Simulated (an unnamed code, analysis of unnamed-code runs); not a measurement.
## SrMgF4 (Cmc2_1): the host for defect calculations

Aim: the runs on the perfect crystal SrMgF4 (Cmc2_1) that a defect calculation needs first.

Program: the unnamed code. Level of theory: plane-wave PAW DFT, PBEsol; relaxation of the host's cell and atoms, in the first sound run; inputs show where later runs differ. Results are calculated unless marked as measured.

Report form: the programs' logs are mostly left out.

### Step 1. Set-up

Symmetry: Cmc2_1, No. 36, orthorhombic system. The conventional cell has a = 3.994 Å, b = 14.605 Å, c = 5.687 Å, α = 90.00°, β = 90.00°, γ = 90.00°. Sr has 9 F at 2.48 to 2.96 Å nearest. Nearest to Mg lie 6 F at 1.97 to 2.04 Å. Nearest to F lie 1 Mg at 1.98 Å and 3 Sr at 2.50 to 2.96 Å. Nearest to F lie 2 Mg at 1.97 to 2.04 Å and 2 Sr at 2.77 Å. Nearest to F lie 1 Mg at 2.04 Å and 3 Sr at 2.48 to 2.55 Å. F has 2 Mg at 2.00 Å and 1 Sr at 2.68 Å nearest. Farther neighbours and most contacts between anions are not listed.

### Step 2. Host cell relaxation

Cell and atoms are relaxed together, until forces and stress fall under their thresholds.

The input, cell/input.yaml:

```yaml
crystal:
  lattice:
    - [1.996781, -7.302694, 0.0]
    - [1.996781, 7.302694, 0.0]
    - [0.0, 0.0, 5.68747]
  atoms:
    - { symbol: Sr, position: [0.342545, 0.657455, 0.044602] }
    - { symbol: Sr, position: [0.657455, 0.342545, 0.544602] }
    - { symbol: Mg, position: [0.915507, 0.084493, 0.59536] }
    - { symbol: Mg, position: [0.084493, 0.915507, 0.09536] }
    - { symbol: F, position: [0.838274, 0.161726, 0.310155] }
    - { symbol: F, position: [0.161726, 0.838274, 0.810155] }
    - { symbol: F, position: [0.03426, 0.96574, 0.430518] }
    - { symbol: F, position: [0.96574, 0.03426, 0.930518] }
    - { symbol: F, position: [0.798017, 0.201983, 0.789067] }
    - { symbol: F, position: [0.201983, 0.798017, 0.289067] }
    - { symbol: F, position: [0.416116, 0.583884, 0.613279] }
    - { symbol: F, position: [0.583884, 0.416116, 0.113279] }
basis:
  ecutwfc: 420
  xc_grid: 2
hamiltonian:
  xc: pbesol
kpoints:
  mp_grid: { grid: [7, 7, 5] }
scf:
  occupations: { method: fixed }
  max_iter: 100
relax:
  f_tol: 0.005
  max_steps: 60
  cell: {}
output:
  forces: true
  stress: true
checkpoint:
  write: "../cell.run"
  compress: false
  write_wavefunctions: false
  write_every: 100000
```

Command:

```console
dft run input.yaml --threads 4 --pin off --max-ram 7536MiB --backend cpu --events-out ev --progress --plain --runs-dir out
```

Elapsed: 71 s, on 4 threads of AMD EPYC 7R32 (Zen 2), shared host; peak memory 0.88 GiB; 4.6 min of CPU time.

Step by step:

| step | energy less that of the first step (eV) | largest force component (eV/Å) | pressure (GPa) | volume (Å³) |
| --- | --- | --- | --- | --- |
| 1 | 0.0000 | 0.1400 | -3.28 | 165.87 |
| 2 | -0.0831 | 0.2418 | -0.07 | 159.16 |
| 3 | -0.1013 | 0.0583 | -0.20 | 159.99 |
| 4 | -0.1037 | 0.0415 | 0.03 | 159.84 |
| 5 | -0.1033 | 0.0433 | -0.01 | 160.04 |
| 6 | -0.1027 | 0.0361 | -0.02 | 160.19 |
| 7 | -0.1036 | 0.0020 | 0.01 | 160.03 |
| 8 | -0.0856 | 0.0021 | -0.24 | 160.03 |
| 9 | -0.0881 | 0.0027 | 0.01 | 159.50 |
| 10* | -0.0862 | 0.0028 | 0.00 | 159.50 |

Relaxation steps marked * repeat the geometry before them on a plane-wave basis chosen anew for their cell, so energy and pressure can jump there. The log counts 2 steps on a newly chosen plane-wave basis, not all of them marked here; energy and pressure can jump at such steps. Relaxation step 6 was tried and not accepted.

Forces are held to the 4 operations that the run works with; a distortion that breaks them can't arise in this run.

| conventional cell, symmetrised | before | after | change |
| --- | --- | --- | --- |
| a (Å) | 3.994 | 3.930 | -1.6 % |
| b (Å) | 14.605 | 14.482 | -0.8 % |
| c (Å) | 5.687 | 5.605 | -1.4 % |
| volume (Å³/atom) | 13.82 | 13.29 | -3.8 % |

The atoms that moved most (Å, as changes of fractional coordinates times the final cell):

| atom | dx | dy | dz | length |
| --- | --- | --- | --- | --- |
| F11 | 0.000 | 0.028 | 0.036 | 0.046 |
| F12 | 0.000 | -0.028 | 0.036 | 0.046 |
| Sr2 | 0.000 | -0.034 | -0.030 | 0.045 |
| Sr1 | 0.000 | 0.034 | -0.030 | 0.045 |
| F7 | 0.000 | -0.014 | 0.018 | 0.023 |
| F8 | 0.000 | 0.014 | 0.018 | 0.023 |
| F5 | 0.000 | -0.005 | -0.011 | 0.012 |
| F6 | 0.000 | 0.005 | -0.011 | 0.012 |

Numbers from this step:

```
pressure : -0.002645 GPa
```

The relaxation ends with a largest force component of 0.0028 eV/Å and a pressure of 0.00 GPa.

### Step 3. Dielectric tensors of the host

The response to a uniform electric field gives the electronic dielectric tensor.

This step: plane-wave PAW DFPT, PBEsol; dielectric tensors, Born charges and zone-centre modes of the host (unnamed code).

The input, eps/input.yaml:

```yaml
crystal:
  lattice:
    - [1.9647705291, -7.240989046, 0.0]
    - [1.9647705291, 7.240989046, 0.0]
    - [0.0, 0.0, 5.6054436945]
  atoms:
    - { symbol: Sr, position: [0.3402192007, 0.6597807993, 0.0392822585] }
    - { symbol: Sr, position: [0.6597807993, 0.3402192007, 0.5392822585] }
    - { symbol: Mg, position: [0.9160135765, 0.0839864235, 0.5949253088] }
    - { symbol: Mg, position: [0.0839864235, 0.9160135765, 0.0949253088] }
    - { symbol: F, position: [0.838616425, 0.161383575, 0.308168208] }
    - { symbol: F, position: [0.161383575, 0.838616425, 0.808168208] }
    - { symbol: F, position: [0.0352468998, 0.9647531002, 0.4336431192] }
    - { symbol: F, position: [0.9647531002, 0.0352468998, 0.9336431192] }
    - { symbol: F, position: [0.797865472, 0.202134528, 0.7872277822] }
    - { symbol: F, position: [0.202134528, 0.797865472, 0.2872277822] }
    - { symbol: F, position: [0.4141717477, 0.5858282523, 0.6197343232] }
    - { symbol: F, position: [0.5858282523, 0.4141717477, 0.1197343232] }
basis:
  ecutwfc: 420
hamiltonian:
  xc: pbesol
kpoints:
  mp_grid: { grid: [6, 6, 5] }
scf:
  occupations: { method: fixed }
  max_iter: 100
phonons:
  method: dfpt
  dielectric: true
  rigid_motions: translations
```

Run time: 12 min. Hardware: 4 threads; peak memory 3.4 GiB.

Electronic dielectric tensor:

```
2.24 0.00 0.00
0.00 2.16 0.00
0.00 0.00 2.21
```

Static dielectric tensor:

```
 7.57  0.00  0.00
 0.00 17.43  0.00
 0.00  0.00  8.17
```

The principal values of the electronic dielectric tensor are 2.16, 2.21 and 2.24. The principal values of the static dielectric tensor are 7.57, 8.17 and 17.43.

### Step 4. Primitive cell on a dense mesh

A dense mesh gives the host's converged energy, against which the supercell's sampling is tested.

This step: plane-wave PAW DFT, PBEsol; single point of the host's primitive cell on a dense mesh (unnamed code).

dense/input.yaml, as its differences from eps/input.yaml of step 3:

```diff
@@ -20,2 +20,3 @@
   ecutwfc: 420
+  xc_grid: 2
 hamiltonian:
@@ -23,9 +24,5 @@
 kpoints:
-  mp_grid: { grid: [6, 6, 5] }
+  mp_grid: { grid: [7, 7, 5] }
 scf:
-  occupations: { method: fixed }
-  max_iter: 100
-phonons:
-  method: dfpt
-  dielectric: true
-  rigid_motions: translations
+  occupations: { method: fermi_dirac, width: 0.01 }
+  max_iter: 80
```

Wall time 6.7 s (4 threads); peak memory 0.83 GiB.

### Step 5. Self-consistent run

This step: plane-wave PAW DFT, PBEsol; single point of the defect-free supercell, a test of its k-points (unnamed code).

System of this step: SrMgF4 (Cmc2_1). The cell holds 72 atoms: 12 Sr, 12 Mg and 48 F. Its edges and angles: a = 11.789 Å, b = 11.211 Å, c = 7.503 Å, α = 90.0°, β = 105.2°, γ = 90.0°.

The input, pristine.sampling/input.yaml:

```yaml
crystal:
  lattice:
    - [11.7886231744, 0.0, 0.0]
    - [0.0, 0.0, -11.2108873891]
    - [-1.9647705291, 7.240989046, 0.0]
  atoms:
    - { symbol: Sr, position: [0.2199269331, 0.4803588708, 0.3195615986] }
    - { symbol: Sr, position: [0.1134064002, 0.2303588708, 0.6804384014] }
    - { symbol: Mg, position: [0.0279954745, 0.2025373456, 0.1679728471] }
    - { symbol: Mg, position: [0.3053378588, 0.4525373456, 0.8320271529] }
    - { symbol: F, position: [0.053794525, 0.345915896, 0.32276715] }
    - { symbol: F, position: [0.2795388083, 0.095915896, 0.67723285] }
    - { symbol: F, position: [0.3215843667, 0.2831784404, 0.9295062003] }
    - { symbol: F, position: [0.0117489666, 0.0331784404, 0.0704937997] }
[... 60 atom lines left out ...]
    - { symbol: F, position: [0.7340448427, 0.6063861089, 0.4042690559] }
    - { symbol: F, position: [0.932621824, 0.8563861089, 0.5957309441] }
    - { symbol: F, position: [0.8619427508, 0.6901328384, 0.1716565046] }
    - { symbol: F, position: [0.8047239159, 0.9401328384, 0.8283434954] }
basis:
  ecutwfc: 420
  xc_grid: 2
hamiltonian:
  xc: pbesol
kpoints:
  mp_grid: { grid: [1, 1, 1] }
scf:
  occupations: { method: fermi_dirac, width: 0.01 }
  max_iter: 80
```

Elapsed: 5.3 s, on 4 threads; peak memory 1.3 GiB; 19 s of CPU time.

Numbers from this step:

```yaml
energy_over_dense_mesh: 0.001370 eV/atom
```

### Step 6. Defect free supercell relaxed from its symmetric sites

This cell, the one that will hold the defects, is built from the relaxed host. Its coarser k-points can move the atoms a little, so it is relaxed from the symmetric sites, as the reference for the test of stability.

This step: plane-wave PAW DFT, PBEsol; relaxation of the defect-free supercell from its symmetric sites (unnamed code).

pristine.symmetric/input.yaml, as its differences from pristine.sampling/input.yaml of step 5:

```diff
@@ -88 +88,12 @@
   max_iter: 80
+output:
+  forces: true
+relax:
+  f_tol: 0.01
+  max_steps: 60
+  escape_saddle: false
+checkpoint:
+  write: "../pristine.symmetric.run"
+  compress: false
+  write_wavefunctions: false
+  write_every: 100000
```

Wall time 10 s (4 threads); peak memory 1.4 GiB.

No atom moved by 0.005 Å in the relaxation.

### Step 7. Defect free supercell relaxed from displaced atoms

This step: plane-wave PAW DFT, PBEsol; relaxation of the defect-free supercell from random displacements, a test of the host's stability (unnamed code).

pristine.rattled/input.yaml, as its differences from pristine.symmetric/input.yaml of step 6:

```diff
@@ -92,6 +92,6 @@
   f_tol: 0.01
-  max_steps: 60
-  escape_saddle: false
+  max_steps: 120
+  random_displacement: { amplitude: 0.08, seed: 57 }
 checkpoint:
-  write: "../pristine.symmetric.run"
+  write: "../pristine.rattled.run"
   compress: false
```

The job ended after 37 s (4 threads; peak memory 1.4 GiB).

Relaxation path:

| step | energy less that of the first step (eV) | largest force component (eV/Å) |
| --- | --- | --- |
| 1 | 0.0000 | 1.5336 |
| 2 | -0.9760 | 1.1857 |
| 3 | -1.6731 | 0.0422 |
| 4 | -1.6731 | 0.0424 |
| 5 | -1.6787 | 0.0230 |
| 6 | -1.6794 | 0.0103 |
| 7 | -1.6796 | 0.0019 |

The relaxation ends 23 meV an atom lower than the displaced start, with a largest force component of 0.0019 eV/Å.

### Step 8. Outcome

```json
{"primitive cell vectors, lengths": "7.503, 7.503, 5.605 Å", "electronic dielectric constant": "principal values (2.16, 2.21, 2.24)", "static dielectric constant": "principal values (7.57, 8.17, 17.43)", "gap on the k-mesh of the response run (PBEsol)": "6.80 eV", "supercell relaxed in its symmetry less the displaced and relaxed one": "0.000 eV", "energy an atom at the zone centre alone less that on the dense mesh": "0.001 eV"}
```

Step 7: The energy fell by 1.680 eV from the randomly displaced start; the atoms end within 0.005 Å of the sites as typed, once the mean shift is taken out. The displaced cell ends within 0.01 eV of the symmetric one relaxed in its symmetry, so no lower structure shows in this supercell. The k-mesh can miss the band edges, so this gap is an upper bound at this level. All at zero temperature.

[Logs are printed without paths, hosts, clocks, repeated set-up lines and the standing remarks that a program may print on its own settings, such as how far it seeks lower states.]

[Hosts, paths, dates, database ids (printed as entryN), source tags and the programs' standing remarks are cut or masked in the printed files.]

[Runs of the host that timed out are not shown.]

[For some hosts the program warned that the k-mesh of the response run may be too coarse for force constants and the static dielectric constant; such warnings are not always shown.]
